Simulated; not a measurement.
# Direct or indirect: AlP (F-43m)

Space group F-43m (No. 216). a = 5.451 Å, b = 5.451 Å, c = 5.451 Å, α = 90.00°, β = 90.00°, γ = 90.00°
```json
{"atom": "P", "site": "4c", "symmetry": "-43m", "x": "0.2500", "y": "0.2500", "z": "0.2500"}
{"atom": "Al", "site": "4a", "symmetry": "-43m", "x": "0.0000", "y": "0.0000", "z": "0.0000"}
```

Method: PBE, independent particles, without spin-orbit coupling, line width 0.1 eV (Gaussian). The band structure gives a fundamental gap of 1.57 eV. The spectrum of vertical transitions near the edge:

```csv
E (eV),"Im ε, E ∥ xyz"
1.08,0.00
1.26,0.00
1.44,0.00
1.62,0.00
1.80,0.00
1.98,0.00
2.16,0.00
2.34,0.00
2.52,0.00
2.70,0.00
2.88,0.00
3.06,0.00
3.24,0.01
3.42,0.27
3.60,2.42
3.78,9.61
3.96,15.67
4.14,21.25
4.32,29.63
4.50,39.59
4.68,31.07
```

Problem. Is the gap direct or indirect, and about where do vertical transitions set in?

Solution. Indirect, by the band path, whose least direct gap is 3.35 eV. The curves fit this: they stay near zero above 1.57 eV and rise only from about 3.4 eV, though a forbidden direct transition would look alike. Lines are broadened by 0.1 eV, which spreads the edge, and phonons, which would give weak absorption from the fundamental gap up, are left out.

Wall times of the underlying runs (PBE, AlP, 2 atoms, k-mesh 8×8×8, cutoff 420 eV), all on 4 threads of Arm Neoverse V1, shared host:

| run | dense mesh | wall time |
| --- | --- | --- |
| SCF and bands | – | 0.77 s |
| SCF and optical response | 8×8×8 | 2.6 s |

[Logs are printed without paths, hosts, clocks, repeated set-up lines and the standing remarks that a program may print on its own settings, such as how far it seeks lower states.]
